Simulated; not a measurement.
# Angle-resolved view of monolayer VBrO, part 3 of 3

Aim: the bands that angle-resolved photoemission would see on monolayer VBrO, and the vacuum level.

DFT, PBEsol+U, plane-wave PAW, default files, scalar-relativistic (the session's first sound run).

So far, gap on the k-mesh (eV): step 3 (relaxing the atoms, PBEsol+U) 1.43; step 4 (bands by layer, PBEsol+U) 1.43; step 5 (with spin–orbit coupling, PBEsol+U spin-orbit) 1.42.

## 6. Before relaxation

This step: DFT, PBEsol+U, plane-wave PAW, default files, scalar-relativistic.

The unrelaxed cell shows how much of the result comes from relaxation.

Input file input.yaml:

```yaml
crystal:
  lattice:
    - [3.38, 0.0, 0.0]
    - [0.0, 3.775, 0.0]
    - [0.0, 0.0, 20.5268]
  atoms:
    - { symbol: Br, position: [0.0, 0.5, 0.634624004] }
    - { symbol: V, position: [0.5, 0.5, 0.54268566], spin: 2.0 }
    - { symbol: O, position: [0.5, 0.0, 0.515186244] }
    - { symbol: O, position: [0.0, 0.5, 0.484813756] }
    - { symbol: V, position: [0.0, 0.0, 0.45731434], spin: 2.0 }
    - { symbol: Br, position: [0.5, 0.0, 0.365375996] }
magnetization:
  spin_polarized: true
kpoints:
  mp_grid: { grid: [8, 8, 1] }
scf:
  occupations: { method: fermi_dirac, width: 0.02 }
  n_extra_bands: 8
hamiltonian:
  xc: pbesol
  pseudopotentials: { kind: paw }
  hubbard: [{ species: V, l: d, u_eff: 3.25 }]
output:
  forces: true
  write_potential: true
  volumetric_format: []
  efg: { contact_densities: true }
  dos:
    projected: true
    de: 0.05
    e_range: [-30, 12]
    method: { smearing: { sigma: 0.12, scheme: gaussian } }
  eigenstates:
    kpoints:
      - [0.5, 0.0, 0.0]
      - [0.45833333, 0.0, 0.0]
      - [0.41666667, 0.0, 0.0]
      - [0.375, 0.0, 0.0]
      - [0.33333333, 0.0, 0.0]
      - [0.29166667, 0.0, 0.0]
      # [... 40 more points ...]
      - [0.5, 0.08333333, 0.0]
      - [0.5, 0.04166667, 0.0]
    e_range: [-8.0, 6.0]
    unfold:
      supercell_matrix: [[1, 0, 0], [0, 1, 0], [0, 0, 1]]
      layers:
        axis: 3
        edges: [0.170509, 0.433175, 0.566825, 0.567799, 0.829491]
```

On the command line:

```
dft run input.yaml --threads 4 --pin off --max-ram 12288MiB --backend cpu --events-out ev --progress --plain --runs-dir out
```

The job ended after 2.5 min (4 threads of AMD EPYC 7R13 (Zen 3), shared host; peak memory 1.6 GiB).

This step gave:

```yaml
free_energy: -12365.7111 eV
fermi_energy: -0.3777 eV
magnetization: 4 μB
absolute_magnetization: 4.229 μB
site_moments: -0.02329, 1.540, -0.01495, -0.01495, 1.540, -0.02329 μB
symmetry_operations: 8
gap_on_the_k_mesh: 1.389 eV
ionisation_potential_upper_face: 6.261 eV
upper_vacuum_level_less_the_lowest_empty_level_kohn_sham_affinity: 4.911 eV
ionisation_potential_lower_face: 6.261 eV
gap_on_the_path: 1.35 eV
```

A(k,E), total, spin up over k along the path and E. Zero: valence-band maximum.

Ten even steps from '0' (0.0 eV⁻¹) to '9' (7.8 eV⁻¹), each cell a mean:
```
753146533221100024434455444568
135775443100000000000000000001
443211002332222221000000000144
000000000012222333444222234300
000000000000000000000122210000
000000000000000000000000000000
310011000000000000000000000013
247511222223344445454444444432
431365333344431245543212235444
011113698534577500001333310000
445444533884210330000000144444
013445423134444465586555410000
442125666555421128623555458644
432253322210134431410000442245
021431000211000000033344100000
015300000012100000356675431000
453322222211320044244445534454
533222221112499734400000035455
442110111234324640000000000034
012333322100011034000000001410
000001122222100001410000033000
000000000000000000024444310000
```
Columns: k along the path (Å⁻¹) from 0 to 3.52 (not evenly spaced); rows upwards: E (eV) from -7.00 to 3.20.

Peaks of A(k,E) at the labelled points: for each region the eleven nearest the zero at most, each over 6 % of that point's highest, and the highest may be left out; weight and spread sum the levels within three half widths or 0.3 eV, so near peaks share levels. Peaks of the spectral function, the first 40 of 126 rows:

```csv
point,weight on,E (eV),A (1/eV),weight near the peak,rms spread of levels (eV)
X,total,-3.08,13.45,4,0.131
X,total,-2.82,14.73,6,0.172
X,total,-2.68,14.43,6,0.155
X,total,-2.44,13.6,4,0.112
X,total,-1.64,12.81,2,0
X,total,-0.76,14.44,4,0.067
X,total,-0.62,14.2,4,0.067
X,total,0,12.82,2,0
X,total,2.18,12.91,2,0
X,total,2.88,13.09,2,0
X,total,3.18,14.08,4,0.091
X,top,-3.08,0.778,0.295,0.123
X,top,-2.82,1.899,1.087,0.124
X,top,-2.66,5.272,1.796,0.135
X,top,-2.44,5.352,1.597,0.112
X,top,-1.64,1.94,0.298,0
X,top,-0.62,6.231,1.169,0.051
X,top,0,4.651,0.728,0
X,top,2.18,1.343,0.208,0
X,top,2.88,1.022,0.153,0
X,top,3.18,1.529,0.442,0.091
X,middle,-3.08,11.87,3.403,0.131
X,middle,-2.82,10.91,3.809,0.153
X,middle,-2.68,3.929,2.384,0.139
X,middle,-2.44,2.827,0.785,0.112
X,middle,-1.64,8.88,1.395,0
X,middle,-0.76,10.11,1.645,0.028
X,middle,0,3.507,0.542,0
X,middle,2.18,10.08,1.562,0
X,middle,2.88,10.95,1.68,0
X,middle,3.18,10.93,3.081,0.091
Γ,total,-2.74,11.91,5,0.133
Γ,total,-2.48,14.73,6,0.167
Γ,total,-2.24,8.225,5,0.17
Γ,total,-2.04,7.449,2,0.099
Γ,total,-1.64,7.311,1,0
Γ,total,-1.26,27.09,7,0.074
Γ,total,-1.06,9.894,9,0.169
Γ,total,-0.86,10.12,3,0.104
Γ,total,-0.36,6.643,1,0
```

Simulated valence spectra by photon energy, shown to 13 eV, since a deeper line would dwarf them at some energies; the 100 % can be that line's tail at the edge; this run's widths, added to any smearing of the DOS itself: Gaussian 0.2 eV, Lorentzian 0.05 eV plus 0.05 an eV of depth. Intensity against binding energy, zero at the valence-band maximum; values in % of the maximum within 13 eV:

```
binding energy (eV)  21.2 eV  40.8 eV  1486.7 eV  5414.7 eV  9251.7 eV
               -1.0    0.668    0.959      0.681      0.731      0.812
               -0.5     1.14     1.68       1.11       1.13       1.21
                0.0     12.0     21.2       10.3       9.24       9.09
                0.5     27.5     48.8       24.4       21.7       21.2
                1.0     42.6     57.9       41.7       38.9       37.9
                1.5     53.4     56.1       53.6       52.4       51.6
                2.0     84.7     83.9       83.8       82.9       81.9
                2.5     84.4     86.8       83.4       83.9       84.4
                3.0     41.3     56.5       35.0       34.3       34.6
                3.5     31.3     47.8       24.9       24.3       24.7
                4.0     37.1     62.5       27.4       26.4       27.1
                4.5     31.7     68.3       17.9       16.3       17.2
                5.0     20.5     50.9       9.02       7.79       8.62
                5.5     15.3     40.3       5.97       5.13       5.97
                6.0     12.4     33.4       4.79       4.36       5.32
                6.5     6.11     16.6       2.73       2.72       3.44
                7.0     2.62     7.03       1.44       1.64       2.17
                7.5    0.968     2.39      0.883       1.25       1.74
                8.0    0.580     1.38      0.783       1.24       1.79
                8.5    0.412    0.983      0.783       1.34       1.99
                9.0    0.315    0.773      0.837       1.52       2.29
                9.5    0.251    0.653      0.939       1.79       2.74
               10.0    0.207    0.587       1.10       2.19       3.37
               10.5    0.174    0.561       1.35       2.77       4.31
               11.0    0.148    0.576       1.74       3.67       5.76
               11.5        -    0.643       2.38       5.16       8.14
               12.0        -    0.802       3.54       7.87       12.5
               12.5        -     1.17       5.99       13.6       21.7
```

From the valence-band maximum. Planar mean, electrostatic potential against z:

z (Å), planar mean, electrostatic potential (eV) and a bar from the least value:
```
      0.0       6.26 ##############################
      0.5       6.26 ##############################
      1.0       6.26 ##############################
      1.5       6.26 ##############################
      2.0       6.26 ##############################
      2.5       6.26 ##############################
      3.0       6.26 ##############################
      3.5       6.26 ##############################
      4.0       6.26 ##############################
      4.5       6.26 ##############################
      5.0       6.25 ##############################
      5.5       6.20 ##############################
      6.0       5.93 #############################
      6.5       4.57 ###########################
      7.0      -2.20 #############
      7.5      -7.30 ####
      8.0      -3.30 ###########
      8.5       0.44 ###################
      9.0      -3.84 ##########
      9.5      -7.11 ####
     10.0      -9.10 
     10.5      -9.08 
     11.0      -7.36 ###
     11.5      -3.98 ##########
     12.0       0.32 ##################
     12.5      -2.90 ############
     13.0      -7.34 ###
     13.5      -2.65 #############
     14.0       4.44 ##########################
     14.5       5.90 #############################
     15.0       6.19 ##############################
     15.5       6.25 ##############################
     16.0       6.26 ##############################
     16.5       6.26 ##############################
     17.0       6.26 ##############################
     17.5       6.26 ##############################
     18.0       6.26 ##############################
     18.5       6.26 ##############################
     19.0       6.26 ##############################
     19.5       6.26 ##############################
     20.0       6.26 ##############################
```

Spectra as before, but with a recipe of its own (widths, and in some runs the light), which changes peak heights and what is resolved: Gaussian 0.2 eV, Lorentzian 0.05 eV plus 0.05 times the binding energy, linear light, analyser at 0°, emission 75° from the normal, Fermi edge at 20 K; some photon energies differ too.

Levels are drawn here with a half width of 0.05 eV, so heights of A(k,E) don't compare between steps with other widths.

The two runs compared:

| quantity | this run | base run | difference |
| --- | --- | --- | --- |
| ionisation potential, upper face (eV) | 6.2613 | 6.268 | -0.00670 |
| upper vacuum level less the lowest empty level (Kohn–Sham affinity) (eV) | 4.9113 | 4.8379 | 0.0734 |
| gap on the k-mesh (eV) | 1.3895 | 1.4302 | -0.0407 |

The two runs differ clearly in the gap on the k-mesh: 1.39 eV against 1.43 eV.

## 7. Spin texture

This step: DFT, PBEsol+U, plane-wave PAW, default files, with spin-orbit coupling.

With spinors each state has a spin direction, which spin-resolved photoemission measures; a small grid round the zone centre shows its winding.

Input file input.yaml:

```yaml
crystal:
  lattice:
    - [3.38, 0.0, 0.0]
    - [0.0, 3.775, 0.0]
    - [0.0, 0.0, 20.5268]
  atoms:
    - { symbol: Br, position: [0.0, 0.5, 0.6346610766] }
    - { symbol: V, position: [0.5, 0.5, 0.54406118], spin: 2.0, spin_axis: [0, 0, 1] }
    - { symbol: O, position: [0.5, 0.0, 0.516038031] }
    - { symbol: O, position: [0.0, 0.5, 0.483961969] }
    - { symbol: V, position: [0.0, 0.0, 0.45593882], spin: 2.0, spin_axis: [0, 0, 1] }
    - { symbol: Br, position: [0.5, 0.0, 0.3653389234] }
magnetization:
  noncollinear: true
  spin_orbit: true
kpoints:
  mp_grid: { grid: [8, 8, 1] }
  band_path:
    path:
      - [-0.2151775, -0.240324, 0.0]
      - [-0.1613831, -0.240324, 0.0]
      - [-0.1075887, -0.240324, 0.0]
      - [-0.0537944, -0.240324, 0.0]
      - [0.0, -0.240324, 0.0]
      - [0.0537944, -0.240324, 0.0]
      # [... 73 more points ...]
      - [0.1613831, 0.240324, 0.0]
      - [0.2151775, 0.240324, 0.0]
    npoints: 1
scf:
  occupations: { method: fermi_dirac, width: 0.02 }
  n_extra_bands: 16
hamiltonian:
  xc: pbesol
  pseudopotentials: { kind: paw_fr }
  hubbard: [{ species: V, l: d, u_eff: 3.25 }]
output:
  forces: true
  write_potential: true
  volumetric_format: []
  fatbands: true
```

The job ended after 6.4 min (4 threads; peak memory 3.3 GiB).

This step gave:

```yaml
free_energy: -12366.6201 eV
fermi_energy: -0.3492 eV
magnetization: 3.997 μB
absolute_magnetization: 4.241 μB
symmetry_operations: 4
gap_on_the_k_mesh: 1.424 eV
ionisation_potential_upper_face: 6.255 eV
upper_vacuum_level_less_the_lowest_empty_level_kohn_sham_affinity: 4.831 eV
ionisation_potential_lower_face: 6.255 eV
```

Band 52 along the map's middle row and column:

```csv
kx (1/Å),ky (1/Å),E (eV),<σx>,<σy>,<σz>
0.00,-0.40,-0.42,0.00,0.00,0.99
0.00,-0.30,-0.38,0.00,0.00,0.99
0.00,-0.20,-0.39,0.00,0.00,0.99
0.00,-0.10,-0.42,0.00,0.00,0.99
-0.40,0.00,-0.02,0.00,0.00,1.00
-0.30,0.00,-0.02,0.00,0.00,1.00
-0.20,0.00,-0.12,0.00,0.00,1.00
-0.10,0.00,-0.31,0.00,0.00,0.99
0.00,0.00,-0.44,0.00,0.00,0.99
0.10,0.00,-0.31,0.00,0.00,0.99
0.20,0.00,-0.12,0.00,0.00,1.00
0.30,0.00,-0.02,0.00,0.00,1.00
0.40,0.00,-0.02,0.00,0.00,1.00
0.00,0.10,-0.42,0.00,0.00,0.99
0.00,0.20,-0.39,0.00,0.00,0.99
0.00,0.30,-0.38,0.00,0.00,0.99
0.00,0.40,-0.42,0.00,0.00,0.99
```

Over the map, band 52 has a mean tangential spin of +0.00, a mean radial spin of +0.00 and a mean |σz| of 1.00, mostly out of the plane. Bands are counted by energy, so a crossing mixes characters, and in degenerate pairs only the sum is defined.

## 8. Outcome

* ionisation potential: 6.27 eV
* electron affinity (Kohn–Sham): 4.84 eV

In words: The valence top of monolayer VBrO lies 6.27 eV below the vacuum and the lowest empty level 4.84 eV without spin–orbit coupling (6.25 and 4.83 eV with it). At 21.2 eV the valence spectrum has its highest listed peaks within 10.8 eV at 0.3 eV (mixed, V 3d leading), 0.8 eV (mixed, Br 4p leading), 2.2 eV (Br 4p), 4.2 eV (O 2p) and 5.5 eV (O 2p). At 1486.7 eV the valence spectrum has its highest listed peaks within 13 eV at 0.3 eV (Br 4p), 0.9 eV (Br 4p), 2.2 eV (Br 4p) and 4.0 eV (Br 4p). The shell named is the one with most of the intensity, cross sections included, not always the one with most states there. With spin-orbit coupling on, the ionisation potential stays within 0.02 eV. With the starting positions, the ionisation potential stays within 0.02 eV. The state is magnetic, reached from one typed start. The in-plane lattice is the parent's, not this functional's own, and band edges are sensitive to such strain. Where the k-mesh misses a band edge that the path finds, ionisation potential and affinity are moved to the path's edges (step: before relaxation). The metal moments are parallel here, while many such compounds order antiferromagnetically, which changes gaps and band edges. The affinity uses the Kohn–Sham gap, which is too small, so the true affinity is lower and the true ionisation potential usually higher.

[Logs are printed without paths, hosts, clocks, repeated set-up lines and the standing remarks that a program may print on its own settings, such as how far it seeks lower states.]

[Hosts, paths, dates, database ids (printed as entryN), source tags and the programs' standing remarks are cut or masked in the printed files.]

[Maps of the electrostatic potential energy from the program leave out the sawtooth potential of an applied field or a dipole correction, so their vacuum need not be flat; work functions include it.]
